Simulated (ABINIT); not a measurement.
## CdS (Hawleyite): G0W0 with and without spin-orbit coupling

Wanted: the effect of spin-orbit coupling on the quasiparticle gap of CdS (Hawleyite).

Method: PBE and many-body steps on it, plane waves, in ABINIT 10.8.3.

**The experiments to reproduce.**

- Gap 2.42 eV: optical gap from inflexion point of photoacoustic spectrum, as-grown film; photoacoustic spectroscopy; film (as-grown chemical bath deposited film, about 0.25 um thick, deposited at 80 C) (“Study of the band--gap shift in CdS films: Influence of thermal annealing in different atmospheres”, 1995, arxiv:cond-mat/9501125).

### Step 1. Starting point

The structure is cubic, space group F-43m (No. 216). The conventional cell has a = 5.916 Å, b = 5.916 Å, c = 5.916 Å, α = 90.00°, β = 90.00°, γ = 90.00°. Nearest to Cd lie 4 S at 2.56 Å. Nearest to S lie 4 Cd at 2.56 Å. Farther neighbours and most contacts between anions are not listed.

Structure file:

```cif
data_structure
_symmetry_space_group_name_H-M 'P 1'
_symmetry_Int_Tables_number 1
_cell_length_a 4.1835
_cell_length_b 4.1835
_cell_length_c 4.1835
_cell_angle_alpha 60.000
_cell_angle_beta 60.000
_cell_angle_gamma 60.000
_cell_volume 51.77
loop_
_atom_site_label
_atom_site_type_symbol
_atom_site_fract_x
_atom_site_fract_y
_atom_site_fract_z
_atom_site_occupancy
Cd1 Cd 0.00000 0.00000 0.00000 1
S2 S 0.25000 0.25000 0.25000 1
```

 The runs that relaxed it are not among those shown.

### Step 2. Empty states on the mesh, 4×4×4 mesh, 92 bands

This step: ABINIT 10.8.3; DFT, PBE, plane waves, norm-conserving pseudopotentials.

The sums over transitions need many empty states on a uniform mesh; this step solves for them.

Contents of run.abi:

```
acell 3*1.0 Angstrom
rprim 
  0.000000000000 2.958200000000 2.958200000000
  2.958200000000 0.000000000000 2.958200000000
  2.958200000000 2.958200000000 -0.000000000000
ntypat 2
znucl 48 16
natom 2
typat 1 2
xred 
  0.000000000000 0.000000000000 0.000000000000
  0.250000000000 0.250000000000 0.250000000000
pp_dirpath "pseudos"
pseudos "Cd.upf, S.upf"
ecut 47
ngkpt 4 4 4
nshiftk 1
shiftk 0 0 0
kptopt 1
chksymbreak 0
iscf -2
irdden 1
istwfk *1
nband 92
nbdbuf 8
tolwfr 1e-09
nstep 60
prtvol 0
indata_prefix "in"
outdata_prefix "out"
tmpdata_prefix "tmp"
```

Run with:

```bash
$ OMP_NUM_THREADS=1 mpirun -n 4 abinit run.abi > log
```

Numbers of over 12 decimals in the logs are rounded to 6 here.

Output:

```text
.Version 10.8.3 of ABINIT. v10.8.2 released Aug 2026.

 Symmetries : space group F-4 3 m (#216); Bravais cF (face-center cubic)
[... echo of the input left out ...]
== DATASET  1 ==================================================================
-   mpi_nproc: 4, omp_nthreads: 1 (-1 if OMP is not activated)

--- !DatasetInfo
iteration_state: {dtset: 1, }
dimensions: {natom: 2, nkpt: 8, mband: 92, nsppol: 1, nspinor: 1, nspden: 1, mpw: 5410, }
cutoff_energies: {ecut:  47.0, pawecutdg:  -1.0, }
[...]
2.23497    2.37872    2.37872    2.37872    2.40177    2.40177    2.40177    2.46903
   2.62356    2.63084    2.63084    2.63084    2.66546    2.66546    2.73373    2.73373
   2.73373    2.78810    2.78823    2.79199
 prteigrs : prtvol=0 or 1, do not print more k-points.

== END DATASET(S) ==============================================================
================================================================================

 -outvars: echo values of variables after computation  --------
            nband          92
             nkpt           8
          spgroup         216
 [... the other variables as echoed above ...]

 Calculation completed.
```

Elapsed: 36 s, on 4 MPI ranks of Arm Neoverse V1, shared host; peak memory 0.35 GiB.

Numbers from this step:

```
gap                                                           : 1.051 eV
k of the valence top                                          : 0, 0, 0
k of the conduction bottom                                    : 0, 0, 0
least direct gap                                              : 1.051 eV
k points computed                                             : 8
lowest point of the top converged band, above the valence top : 63.5331 eV
```

On this mesh the gap is 1.051 eV.

The density comes from a self-consistent run that is not shown.

### Step 3. Screening, 4×4×4 mesh, 84 bands, screening to 119.7 eV

The RPA dielectric matrix is built and inverted for each q.

This step: RPA screening on PBE, plane waves, norm-conserving pseudopotentials.

Edit run.abi of step 2 so:

```diff
@@ -20,10 +20,11 @@
 chksymbreak 0
-iscf -2
-irdden 1
 istwfk *1
-nband 92
-nbdbuf 8
-tolwfr 1e-09
-nstep 60
-prtvol 0
+occopt 1
+irdwfk 1
+optdriver 3
+nband 84
+ecuteps 4.4
+inclvkb 0
+awtr 1
+symchi 1
 indata_prefix "in"
```

Output:

```text
.Version 10.8.3 of ABINIT. v10.8.2 released Aug 2026.

 Symmetries : space group F-4 3 m (#216); Bravais cF (face-center cubic)
[... echo of the input left out ...]
== DATASET  1 ==================================================================
-   mpi_nproc: 4, omp_nthreads: 1 (-1 if OMP is not activated)

--- !DatasetInfo
iteration_state: {dtset: 1, }
dimensions: {natom: 2, nkpt: 8, mband: 84, nsppol: 1, nspinor: 1, nspden: 1, mpw: 5410, }
cutoff_energies: {ecut:  47.0, pawecutdg:  -1.0, }
electrons: {nelect:   2.60000000E+01, charge:   0.00000000E+00, occopt:   1.00000000E+00, tsmear:   1.00000000E-02, }

 SCREENING: Calculation of the susceptibility and dielectric matrices

 Based on a program developped by R.W. Godby, V. Olevano, G. Onida, and L. Reining.
 Incorporated in ABINIT by V. Olevano, G.-M. Rignanese, and M. Torrent.
.Using double precision arithmetic ; gwpc =  8

[... cell and pseudopotentials left out ...]
--------------------------------------------------------------------------------

 ==== K-mesh for the wavefunctions ====
 Number of points in the irreducible wedge :     8
[... list of points left out ...]
 Together with 24 symmetry operations and time-reversal symmetry
 yields    64 points in the full Brillouin Zone.

 ==== Q-mesh for the screening function ====
 Number of points in the irreducible wedge :     8
[... list of points left out ...]
 Together with 24 symmetry operations and time-reversal symmetry
 yields    64 points in the full Brillouin Zone.

 setmesh: FFT mesh size selected  =    32x   32x   32
          total number of points  =        32768

 vcoul_init : cutoff-mode = AUXILIARY_FUNCTION
 q-points for optical limit:   1
     1)      0.000010    0.000020    0.000030

- screening: taking advantage of time-reversal symmetry
- Maximum band index for partially occupied states nbvw = 13
- Remaining bands to be divided among processors   nbcw = 71
- Number of bands treated by each node ~17

 Number of electrons calculated from density =   26.0000; Expected =   26.0000
 average of density, n =  0.074416
 r_s =    1.4749
 omega_plasma =   26.3140 [eV]

 calculating chi0 at frequencies [eV] :
  1    0.000000E+00    0.000000E+00
  2    0.000000E+00    2.631405E+01

--------------------------------------------------------------------------------
  q-point number  1        q = ( 0.000000, 0.000000, 0.000000) [r.l.u.]
--------------------------------------------------------------------------------
[... chi0 elements left out ...]
 For q-point:  0.000010 0.000020 0.000030
  dielectric constant =  12.9070
  dielectric constant without local fields =  13.7591

  Average fulfillment of the sum rule on Im[epsilon] for q-point    1 :     55.13  [%]
[... wings left out ...]
  q-point number  2        q = ( 0.250000, 0.000000, 0.000000) [r.l.u.]
--------------------------------------------------------------------------------
[... chi0 elements left out ...]
  Average fulfillment of the sum rule on Im[epsilon] for q-point    2 :     69.02  [%]

 [... 6 further q-points ...]
```

Elapsed: 20 s, on 4 MPI ranks; peak memory 0.88 GiB; 81 s of CPU time.

Numbers from this step:

| Item | Value |
| --- | --- |
| ε∞ with local fields, on this mesh, along the program's q direction | 12.91 |
| the same without local fields | 13.76 |
| plasma frequency | 26.31 eV |
| plane waves in the screening matrix | 169 |

Local fields lower ε∞ by 6 %. On a Γ-centred mesh this coarse the value itself is usually too large, while a short band sum pulls it down.

### Step 4. Scalar-relativistic

The self-energy is evaluated for the states that the input lists, and the levels follow from it, in one-shot runs by the linearised quasiparticle equation.

This step: G0W0 on PBE, plane waves, norm-conserving pseudopotentials.

Edit run.abi of step 3 so:

```diff
@@ -23,8 +23,15 @@
 irdwfk 1
-optdriver 3
+optdriver 4
 nband 84
+gwcalctyp 0
+ecutsigx 47
+symsigma 1
+nkptgw 1
+kptgw 
+  0.0000000000 0.0000000000 0.0000000000
+bdgw 
+  11 17
 ecuteps 4.4
-inclvkb 0
-awtr 1
-symchi 1
+irdscr 1
+ppmodel 1
 indata_prefix "in"
```

Output:

```text
.Version 10.8.3 of ABINIT. v10.8.2 released Aug 2026.

 Symmetries : space group F-4 3 m (#216); Bravais cF (face-center cubic)
[... echo of the input left out ...]
== DATASET  1 ==================================================================
-   mpi_nproc: 4, omp_nthreads: 1 (-1 if OMP is not activated)

--- !DatasetInfo
iteration_state: {dtset: 1, }
dimensions: {natom: 2, nkpt: 8, mband: 84, nsppol: 1, nspinor: 1, nspden: 1, mpw: 5410, }
cutoff_energies: {ecut:  47.0, pawecutdg:  -1.0, }
electrons: {nelect:   2.60000000E+01, charge:   0.00000000E+00, occopt:   1.00000000E+00, tsmear:   1.00000000E-02, }

 SIGMA: Calculation of the GW corrections

 Based on a program developped by R.W. Godby, V. Olevano, G. Onida, and L. Reining.
 Incorporated in ABINIT by V. Olevano, G.-M. Rignanese, and M. Torrent.
.Using double precision arithmetic ; gwpc =  8

[... cell and pseudopotentials left out ...]
--------------------------------------------------------------------------------

 ==== K-mesh for the wavefunctions ====
 Number of points in the irreducible wedge :     8
[... list of points left out ...]
 Together with 24 symmetry operations and time-reversal symmetry
 yields    64 points in the full Brillouin Zone.

 ==== Q-mesh for screening function ====
 Number of points in the irreducible wedge :     8
[... list of points left out ...]
 Together with 24 symmetry operations and time-reversal symmetry
 yields    64 points in the full Brillouin Zone.

 vcoul_init : cutoff-mode = AUXILIARY_FUNCTION
 q-points for optical limit:   1
     1)      0.000010    0.000020    0.000030
 setmesh: FFT mesh size selected  =    50x   50x   50
          total number of points  =       125000

 Number of electrons calculated from density =   26.0000; Expected =   26.0000
 average of density, n =  0.074416
 r_s =    1.4749
 omega_plasma =   26.3140 [eV]

 === KS Band Gaps ===
  >>>> For spin  1
   Minimum direct gap =   1.0517 [eV], located at k-point      :   0.0000  0.0000  0.0000
   Fundamental gap    =   1.0517 [eV], Top of valence bands at :   0.0000  0.0000  0.0000
                                       Bottom of conduction at :   0.0000  0.0000  0.0000
 SIGMA fundamental parameters:
 PLASMON POLE MODEL  1
 number of plane-waves for SigmaX                 5329
 number of plane-waves for SigmaC and W            169
 number of plane-waves for wavefunctions          5329
 number of bands                                    84
 number of independent spin polarizations            1
 number of spinorial components                      1
 number of k-points in IBZ                           8
 number of q-points in IBZ                           8
 number of symmetry operations                      24
 number of k-points in BZ                           64
 number of q-points in BZ                           64
 number of frequencies for dSigma/dE                 9
 frequency step for dSigma/dE [eV]                0.25
 number of omega for Sigma on real axis              0
 max omega for Sigma on real axis  [eV]           0.00
 zcut for avoiding poles [eV]                     0.10

 EPSILON^-1 parameters (SCR file):
 dimension of the eps^-1 matrix on file            169
 dimension of the eps^-1 matrix used               169
 number of plane-waves for wavefunctions          5329
 number of bands                                    84
 number of q-points in IBZ                           8
 number of frequencies                               2
 number of real frequencies                          1
 number of imag frequencies                          1

 matrix elements of self-energy operator (all in [eV])

 Perturbative Calculation

--- !SelfEnergy_ee
iteration_state: {dtset: 1, }
kpoint     : [   0.000,    0.000,    0.000, ]
spin       : 1
KS_gap     :    1.052
QP_gap     :    1.913
Delta_QP_KS:    0.861
data: !SigmaeeData |
     Band     E0 <VxcDFT>   SigX SigC(E0)      Z dSigC/dE  Sig(E)    E-E0       E
       11   3.886 -15.122 -18.135   2.279   0.781  -0.281 -15.695  -0.573   3.313
       12   3.886 -15.122 -18.135   2.279   0.781  -0.281 -15.695  -0.573   3.313
       13   3.886 -15.122 -18.135   2.279   0.781  -0.281 -15.695  -0.573   3.313
       14   4.937 -10.572  -6.678  -3.539   0.813  -0.230 -10.284   0.288   5.226
       15  10.422 -10.464  -5.655  -4.177   0.810  -0.235  -9.953   0.511  10.933
       16  10.422 -10.464  -5.655  -4.177   0.810  -0.235  -9.953   0.511  10.933
       17  10.422 -10.464  -5.655  -4.177   0.810  -0.235  -9.953   0.511  10.933

== END DATASET(S) ==============================================================
================================================================================

 -outvars: echo values of variables after computation  --------
           etotal      0.0000000000E+00
            nband          84
             nkpt           8
          spgroup         216
 [... the other variables as echoed above ...]

 Calculation completed.
```

Run time: 4.9 s. Hardware: 4 MPI ranks; peak memory 0.68 GiB; 19 s of CPU time.

Numbers from this step:

```
G0W0 gap on the points computed              : 1.913 eV
starting gap on the mesh                     : 1.051 eV
k of the valence top                         : 0, 0, 0
k of the conduction bottom                   : 0, 0, 0
Z at the valence top                         : 0.781
Z at the conduction bottom                   : 0.813
least direct G0W0 gap on the computed points : 1.913 eV
```

The gap on the mesh goes from 1.05 eV to 1.91 eV, a correction of +0.86 eV.

### Step 5. Empty states on the mesh, 4×4×4 mesh, 184 bands

This step: DFT, PBE with spin-orbit coupling, plane waves, norm-conserving pseudopotentials.

Edit run.abi of step 4 so:

```diff
@@ -15,2 +15,3 @@
 ecut 47
+nspinor 2
 ngkpt 4 4 4
@@ -20,18 +21,10 @@
 chksymbreak 0
+iscf -2
+irdden 1
 istwfk *1
-occopt 1
-irdwfk 1
-optdriver 4
-nband 84
-gwcalctyp 0
-ecutsigx 47
-symsigma 1
-nkptgw 1
-kptgw 
-  0.0000000000 0.0000000000 0.0000000000
-bdgw 
-  11 17
-ecuteps 4.4
-irdscr 1
-ppmodel 1
+nband 184
+nbdbuf 16
+tolwfr 1e-09
+nstep 60
+prtvol 0
 indata_prefix "in"
```

Output:

```text
.Version 10.8.3 of ABINIT. v10.8.2 released Aug 2026.

 Symmetries : space group F-4 3 m (#216); Bravais cF (face-center cubic)
[... echo of the input left out ...]
== DATASET  1 ==================================================================
-   mpi_nproc: 4, omp_nthreads: 1 (-1 if OMP is not activated)

--- !DatasetInfo
iteration_state: {dtset: 1, }
dimensions: {natom: 2, nkpt: 8, mband: 184, nsppol: 1, nspinor: 2, nspden: 1, mpw: 5410, }
cutoff_energies: {ecut:  47.0, pawecutdg:  -1.0, }
[...]
2.66551    2.66551    2.66551    2.66551    2.73367    2.73367    2.73368    2.73368
   2.73368    2.73368    2.78786    2.78796    2.78813    2.78815    2.78851    2.79268
 prteigrs : prtvol=0 or 1, do not print more k-points.

== END DATASET(S) ==============================================================
================================================================================

 -outvars: echo values of variables after computation  --------
            nband         184
             nkpt           8
          spgroup         216
 [... the other variables as echoed above ...]

 Calculation completed.
```

Elapsed: 4.1 min, on 4 MPI ranks; peak memory 0.63 GiB; 16 min of CPU time.

This step gave:

```
gap                                                           : 1.035 eV
k of the valence top                                          : 0, 0, 0
k of the conduction bottom                                    : 0, 0, 0
least direct gap                                              : 1.035 eV
k points computed                                             : 8
lowest point of the top converged band, above the valence top : 63.5130 eV
```

On this mesh the gap is 1.035 eV.

The density comes from a self-consistent run that is not shown, made with spin-orbit coupling and fully relativistic files.

### Step 6. Screening, 4×4×4 mesh, 168 bands, screening to 119.7 eV

This step: RPA screening on PBE with spin-orbit coupling, plane waves, norm-conserving pseudopotentials.

Edit run.abi of step 5 so:

```diff
@@ -21,10 +21,11 @@
 chksymbreak 0
-iscf -2
-irdden 1
 istwfk *1
-nband 184
-nbdbuf 16
-tolwfr 1e-09
-nstep 60
-prtvol 0
+occopt 1
+irdwfk 1
+optdriver 3
+nband 168
+ecuteps 4.4
+inclvkb 0
+awtr 1
+symchi 1
 indata_prefix "in"
```

Output:

```text
.Version 10.8.3 of ABINIT. v10.8.2 released Aug 2026.

 Symmetries : space group F-4 3 m (#216); Bravais cF (face-center cubic)
[... echo of the input left out ...]
== DATASET  1 ==================================================================
-   mpi_nproc: 4, omp_nthreads: 1 (-1 if OMP is not activated)

--- !DatasetInfo
iteration_state: {dtset: 1, }
dimensions: {natom: 2, nkpt: 8, mband: 168, nsppol: 1, nspinor: 2, nspden: 1, mpw: 5410, }
cutoff_energies: {ecut:  47.0, pawecutdg:  -1.0, }
electrons: {nelect:   2.60000000E+01, charge:   0.00000000E+00, occopt:   1.00000000E+00, tsmear:   1.00000000E-02, }

 SCREENING: Calculation of the susceptibility and dielectric matrices

 Based on a program developped by R.W. Godby, V. Olevano, G. Onida, and L. Reining.
 Incorporated in ABINIT by V. Olevano, G.-M. Rignanese, and M. Torrent.
.Using double precision arithmetic ; gwpc =  8

[... cell and pseudopotentials left out ...]
--------------------------------------------------------------------------------

 ==== K-mesh for the wavefunctions ====
 Number of points in the irreducible wedge :     8
[... list of points left out ...]
 Together with 24 symmetry operations and time-reversal symmetry
 yields    64 points in the full Brillouin Zone.

 ==== Q-mesh for the screening function ====
 Number of points in the irreducible wedge :     8
[... list of points left out ...]
 Together with 24 symmetry operations and time-reversal symmetry
 yields    64 points in the full Brillouin Zone.

 setmesh: FFT mesh size selected  =    32x   32x   32
          total number of points  =        32768

 vcoul_init : cutoff-mode = AUXILIARY_FUNCTION
 q-points for optical limit:   1
     1)      0.000010    0.000020    0.000030

- screening: taking advantage of time-reversal symmetry
- Maximum band index for partially occupied states nbvw = 26
- Remaining bands to be divided among processors   nbcw = 142
- Number of bands treated by each node ~35

 Number of electrons calculated from density =   26.0000; Expected =   26.0000
 average of density, n =  0.074416
 r_s =    1.4749
 omega_plasma =   26.3140 [eV]

 calculating chi0 at frequencies [eV] :
  1    0.000000E+00    0.000000E+00
  2    0.000000E+00    2.631405E+01

--------------------------------------------------------------------------------
  q-point number  1        q = ( 0.000000, 0.000000, 0.000000) [r.l.u.]
--------------------------------------------------------------------------------
[... chi0 elements left out ...]
 For q-point:  0.000010 0.000020 0.000030
  dielectric constant =  12.9328
  dielectric constant without local fields =  13.7849

  Average fulfillment of the sum rule on Im[epsilon] for q-point    1 :     55.17  [%]
[... wings left out ...]
  q-point number  2        q = ( 0.250000, 0.000000, 0.000000) [r.l.u.]
--------------------------------------------------------------------------------
[... chi0 elements left out ...]
  Average fulfillment of the sum rule on Im[epsilon] for q-point    2 :     69.37  [%]

 [... 6 further q-points ...]
```

The job ended after 3.3 min (4 MPI ranks; peak memory 2.6 GiB; 13 min of CPU time).

Numbers from this step:

```
ε∞ with local fields, on this mesh, along the program's q direction : 12.93
the same without local fields                                       : 13.78
plasma frequency                                                    : 26.31 eV
plane waves in the screening matrix                                 : 169
```

(Continued in part 2 of 2.)

[Paths, hosts, dates, memory and timing lines, banners, echoed tables and standing remarks are left out of the program output.]

[Logs are printed without paths, hosts, clocks, repeated set-up lines and the standing remarks that a program may print on its own settings, such as how far it seeks lower states.]

[Runs of the session that timed out or met a known fault of the program may be left out.]

[Hosts, paths, dates, database ids (printed as entryN), source tags and the programs' standing remarks are cut or masked in the printed files.]

[G0W0 gaps are taken among the corrected bands and points alone; a level outside them can change the order at an edge.]

[Where the unnamed code stands beside ABINIT at settings called matched, ABINIT's density can come from a denser mesh and the files from another edition; pairs whose starting gaps differed by over 0.03 eV were left out, so agreement reads better than it is.]
